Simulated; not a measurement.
# From LDA to G0W0: GeAs (P-1), part 2 of 4

Wanted: the gap of GeAs (P-1) with a many-body correction, and the time that it takes.

LDA, then G0W0 on it, plane waves, PAW. Known limits of the many-body steps: finite bands, screening cutoff and k mesh; no spin-orbit coupling in G0W0; large ε∞ on the G0W0 mesh; screening cutoff under 40 eV in some runs.

So far. Step 2 (Relaxing the structure): The program's warnings for this run: band table not solved further.

### 3. The LDA band structure

Level of this step: DFT, LDA, plane waves, PAW.

Levels along a band path and on the mesh show where this functional puts the band edges.

Input file input.yaml:

```yaml
crystal:
  lattice:
    - [3.809960537, 0.001389526, -0.0012181437]
    - [1.9021475307, 7.4185883367, -0.3943153868]
    - [0.0023216536, 1.8711395419, 9.1323759766]
  atoms:
    - { symbol: Ge, position: [0.2510184794, 0.4978583377, 0.2149353356] }
    - { symbol: Ge, position: [0.7489815206, 0.5021416623, 0.7850646644] }
    - { symbol: Ge, position: [0.3758913918, 0.2482705518, 0.0734264158] }
    - { symbol: Ge, position: [0.6241086082, 0.7517294482, 0.9265735842] }
    - { symbol: Ge, position: [0.9307196347, 0.1385984007, 0.4108530784] }
    - { symbol: Ge, position: [0.0692803653, 0.8614015993, 0.5891469216] }
    - { symbol: As, position: [0.6460427981, 0.7077281778, 0.191331586] }
    - { symbol: As, position: [0.3539572019, 0.2922718222, 0.808668414] }
    - { symbol: As, position: [0.972992444, 0.0541104297, 0.1624129269] }
    - { symbol: As, position: [0.027007556, 0.9458895703, 0.8375870731] }
    - { symbol: As, position: [0.3346671312, 0.3307145391, 0.460748272] }
    - { symbol: As, position: [0.6653328688, 0.6692854609, 0.539251728] }
kpoints:
  mp_grid: { grid: [6, 6, 4] }
  band_path:
    path:
      - [[0.0, 0.0, 0.0], [0.5, 0.0, 0.0]]
      - [[0.0, 0.0, 0.5], [0.0, 0.0, 0.0], [0.0, -0.5, 0.0]]
      - [[-0.5, -0.5, -0.5], [0.0, 0.0, 0.0], [0.0, -0.5, -0.5]]
      - [[-0.5, -0.5, 0.0], [0.0, 0.0, 0.0], [0.5, 0.0, -0.5]]
    npoints: 10
hamiltonian:
  xc: lda
scf:
  occupations: { method: fermi_dirac, width: 0.02 }
  n_extra_bands: 8
output:
  eigenvalues: true
  write_density: true
  write_potential: true
  elf: true
  volumetric_format: npy
```

Launch:

```sh
$ dft run input.yaml --threads 3 --pin off --max-ram 92160MiB --backend cuda --events-out ev --progress --plain --runs-dir out --devices 1 --max-vram 13GiB
```

Numbers of over 12 decimals in the logs are rounded to 6 here.

What it wrote:

```text
[...]
GPUs: using 1 of 1 available (devices: 1).
[...]
GPU FFT provider: cuFFT
GPU libraries: cuBLAS 13.8.2, cuFFT 12.4.0, cuSOLVER 12.3.4
Crystal: 12 atoms, lattice volume = 260.905 Å³
Basis set: ecut = 420 eV, 5125 PW (Γ)
Bands: 95, of which v1, the nominal top of the filled ones, is band 87 counted from 1 (86 counted from 0)
Symmetry: 2 space group operations
[...]
k-points: 76 of 144
[...]
GPU buffer pool allocated for 93312 grid points (all kernels)
[...]
SCF iter   1: F=—  HF=-53936.630018 eV  |F-HF|=—  |Δ(HF+E_count)|=         —  Δρ=5.02e-3  dr2=3.82e-2  ethr=1.77e-3  ⟨swp⟩=6.1  Hψ=26556  notcnv=0
[...]
SCF iter   8: F=-53936.610228 eV  HF=-53936.610228 eV  |F-HF|=2.93e-9  |Δ(HF+E_count)|=   4.25e-8  Δρ=1.76e-6  dr2=1.26e-8  ethr=5.75e-11  ⟨swp⟩=7.1  Hψ=23451  notcnv=0
SCF 1 converged in 8 iterations: F = -53936.610228 eV  dr2 = 1.26e-8
[...]
NSCF: frozen V_eff on 74 k-points
SCF converged after 8 iterations
Free energy (F): -53936.610228 eV
[...]
Internal energy: -53936.610178 eV  (E = F + TS)
E sigma→0 (E₀):  -53936.610203 eV
Entropy (-TS):   -0.000050 eV (-0.004 meV/atom)
Fermi energy:    9.438866 eV
[...]
--- Band table (eV; the first three rows and the last of 76) ---
  k-point 0: bands = [... 83 lower, 7.6649, 7.7994, 8.0251, 8.3516, 10.1303, 10.6771, 11.1401, 11.5108, ... 4 higher]
  k-point 1: bands = [... 83 lower, 7.8676, 7.9852, 8.2113, 8.4756, 10.2077, 10.3303, 10.9436, 11.1972, ... 4 higher]
  k-point 2: bands = [... 83 lower, 7.9715, 8.0602, 8.3120, 8.4030, 10.1121, 10.2767, 10.3699, 10.9083, ... 4 higher]
  k-point 75: bands = [... 83 lower, 7.1734, 7.7624, 8.3130, 8.3346, 9.7662, 10.0737, 10.1143, 11.0878, ... 4 higher]
```

Run time: 21 s. Hardware: 1 × NVIDIA H100 80GB HBM3 (shared by 6 runs) with 3 threads of AMD EPYC 7R13 (Zen 3), shared host; peak memory 1.5 GiB.

Numbers from this step:

```
filled bands         : 87
gap                  : 0.1612 eV
valence top at       : T_2
conduction bottom at : T_2
least direct gap     : 0.1612 eV
```

Over mesh and path the gap is 0.161 eV, direct, at k = (0.000, -0.500, -0.500).

The electronic bands at the labelled points (eV, zero at the top of the highest nominally filled band):

| point | band 84 | band 85 | band 86 | band 87 | band 88 | band 89 | band 90 | band 91 |
| --- | --- | --- | --- | --- | --- | --- | --- | --- |
| Γ | -1.69 | -1.56 | -1.33 | -1.01 | 0.77 | 1.32 | 1.78 | 2.15 |
| halfway | -1.60 | -1.34 | -1.07 | -0.91 | 1.28 | 1.30 | 1.63 | 1.81 |
| X | -2.52 | -2.25 | -2.12 | -1.73 | 0.67 | 1.38 | 1.44 | 1.58 |
| jump to Y | -1.39 | -1.30 | -1.05 | -0.96 | 0.75 | 0.92 | 1.01 | 1.55 |
| halfway | -1.49 | -1.37 | -1.15 | -0.88 | 0.85 | 0.97 | 1.59 | 1.84 |
| Γ | -1.69 | -1.56 | -1.33 | -1.01 | 0.77 | 1.32 | 1.78 | 2.15 |
| halfway | -1.23 | -1.12 | -1.09 | -0.51 | 0.72 | 1.02 | 1.09 | 1.76 |
| Z | -1.20 | -0.92 | -0.40 | -0.12 | 0.40 | 0.72 | 1.10 | 1.33 |
| jump to R2 | -2.18 | -1.60 | -1.05 | -1.02 | 0.41 | 0.72 | 0.76 | 1.73 |
| halfway | -1.65 | -1.30 | -1.10 | -0.70 | 1.00 | 1.13 | 1.39 | 1.87 |
| Γ | -1.69 | -1.56 | -1.33 | -1.01 | 0.77 | 1.32 | 1.78 | 2.15 |
| halfway | -1.35 | -1.32 | -1.09 | -0.91 | 0.70 | 0.80 | 1.45 | 1.65 |
| T2 | -1.25 | -0.87 | -0.36 | 0.00 | 0.16 | 0.67 | 0.73 | 1.24 |
| jump to U2 | -2.52 | -2.25 | -2.12 | -1.73 | 0.67 | 1.38 | 1.44 | 1.58 |
| halfway | -1.60 | -1.34 | -1.06 | -0.91 | 1.28 | 1.31 | 1.63 | 1.81 |
| Γ | -1.69 | -1.56 | -1.33 | -1.01 | 0.77 | 1.32 | 1.78 | 2.15 |
| halfway | -1.65 | -1.30 | -1.10 | -0.70 | 1.00 | 1.13 | 1.39 | 1.87 |
| V2 | -2.18 | -1.60 | -1.05 | -1.02 | 0.41 | 0.72 | 0.76 | 1.73 |

Valence density in the bc plane at fractional x = 0.027, with atoms of Ge and As within 0.2 Å of it. It is the smooth field of the valence electrons, not physical close to the nuclei.

Ten steps, logarithmic in the rise over the least value, from '_' (0 e/Å³) to '@' (28 e/Å³), each cell a mean:
```
____________________________________......
....____________________________....::--::
==::__________......____________..::==####
**::..______..........__________..::++@@@@
++::..______....::::....__________..==##%%
--..________............__________..::--==
....____________......____________....::::
..______________________________..::::::..
..____________________________..::**##==::
..__________________________....--%%@@##--
....________________________....::**%%**--
::::..............____________....::----::
::--====::..........________________......
::==####==::........____________________..
..--****==::......________________________
..::----::..______________________________
..........__________......______________..
::::::..__________....::....__________....
++**==....________..::::::....________..--
%%%%**--..________....::::....________::==
##%%**--....________........__________..--
--==--::....__________________________..::
..........______________________________..
__________________________________________
```
Columns run along b (7.7 Å), rows up along c (9.3 Å). Atoms in or near the plane, at fractional coordinates: Ge at (0.86, 0.59), As at (0.05, 0.16), As at (0.95, 0.84).

Electrostatic potential energy in the bc plane at fractional x = 0.027, with atoms of Ge and As within 0.2 Å of it. With pseudopotentials it is smooth inside the atoms' cores, unlike the true potential.

Ten even steps from '_' (-21 eV) to '@' (13 eV), each cell a mean:
```
@@@@@@@@@@@@@@@@@@@@@@@@@@@@@@@@@@@@%%%%%%
**%%@@@@@@@@@@@@@@@@@@@@@@@@@@@@@@##++====
==**@@@@@@@@@@%%%%%%@@@@@@@@@@@@%%++==####
##++%%@@@@@@%%%%####%%%%@@@@@@@@%%++++@@@@
**++%%@@@@@@%%####****##%%@@@@@@@@**==##@@
==**@@@@@@@@%%%%########%%@@@@@@@@%%++====
##%%@@@@@@@@@@@@%%%%%%%%@@@@@@@@%%%%######
@@@@@@@@@@@@@@@@@@@@@@@@@@@@@@%%**----++##
%%@@@@@@@@@@@@@@@@@@@@@@@@@@@@##::______==
##@@@@@@@@@@@@@@@@@@@@@@@@@@%%##..______::
##%%%%@@@@@@@@@@@@@@@@@@@@%%%%##--______::
##**++**%%%%%%%%%%@@@@@@@@@@@@%%##--::::++
**::__..==##%%##%%%%@@@@@@@@@@@@@@%%######
++______..**%%%%%%%%@@@@@@@@@@@@@@@@@@@@%%
**..____..**%%%%%%@@@@@@@@@@@@@@@@@@@@@@@@
%%++::..==##%%@@@@@@@@@@@@@@@@@@@@@@@@@@@@
%%########%%@@@@@@%%%%%%%%@@@@@@@@@@@@@@@@
++++**%%@@@@@@@@%%##++++**%%@@@@@@@@@@%%**
++++==**%%@@@@@@%%**==--++##%%@@@@@@@@##==
@@@@**==%%@@@@@@@@##++==++##%%@@@@@@@@**==
%%@@**==##@@@@@@@@%%######%%@@@@@@@@@@##==
====--++%%%%%%@@@@@@@@@@@@@@@@@@@@@@@@%%**
##**##%%%%%%%%%%@@@@@@@@@@@@@@@@@@@@@@@@%%
@@@@@@@@@@@@@@@@@@@@@@@@@@@@@@@@@@@@@@@@@@
```
Columns run along b (7.7 Å; values clipped at the 3rd and 97th percentile), rows up along c (9.3 Å). Atoms in or near the plane, at fractional coordinates: Ge at (0.86, 0.59), As at (0.05, 0.16), As at (0.95, 0.84).

[end of part 2 of 4]

[Paths, hosts, dates, memory and timing lines, banners, echoed tables and standing remarks are left out of the program output.]

[Logs are printed without paths, hosts, clocks, repeated set-up lines and the standing remarks that a program may print on its own settings, such as how far it seeks lower states.]

[Runs of the session that timed out or met a known fault of the program may be left out.]

[Cells called generated may have been cut or substituted from an entry of the Crystallography Open Database or the Materials Project.]

[Hosts, paths, dates, database ids (printed as entryN), source tags and the programs' standing remarks are cut or masked in the printed files.]

[Where an RPA ε∞ is given, it is that of the G0W0 mesh and is not shown converged in it. Names of k-points follow the symmetry that the program found, which can be lower than the space group named. Band edges on a path are those of the sampled points; other points can move an edge, and change direct to indirect where valleys lie close.]

[Hybrid gaps are those of their k-mesh and are not shown converged in it.]
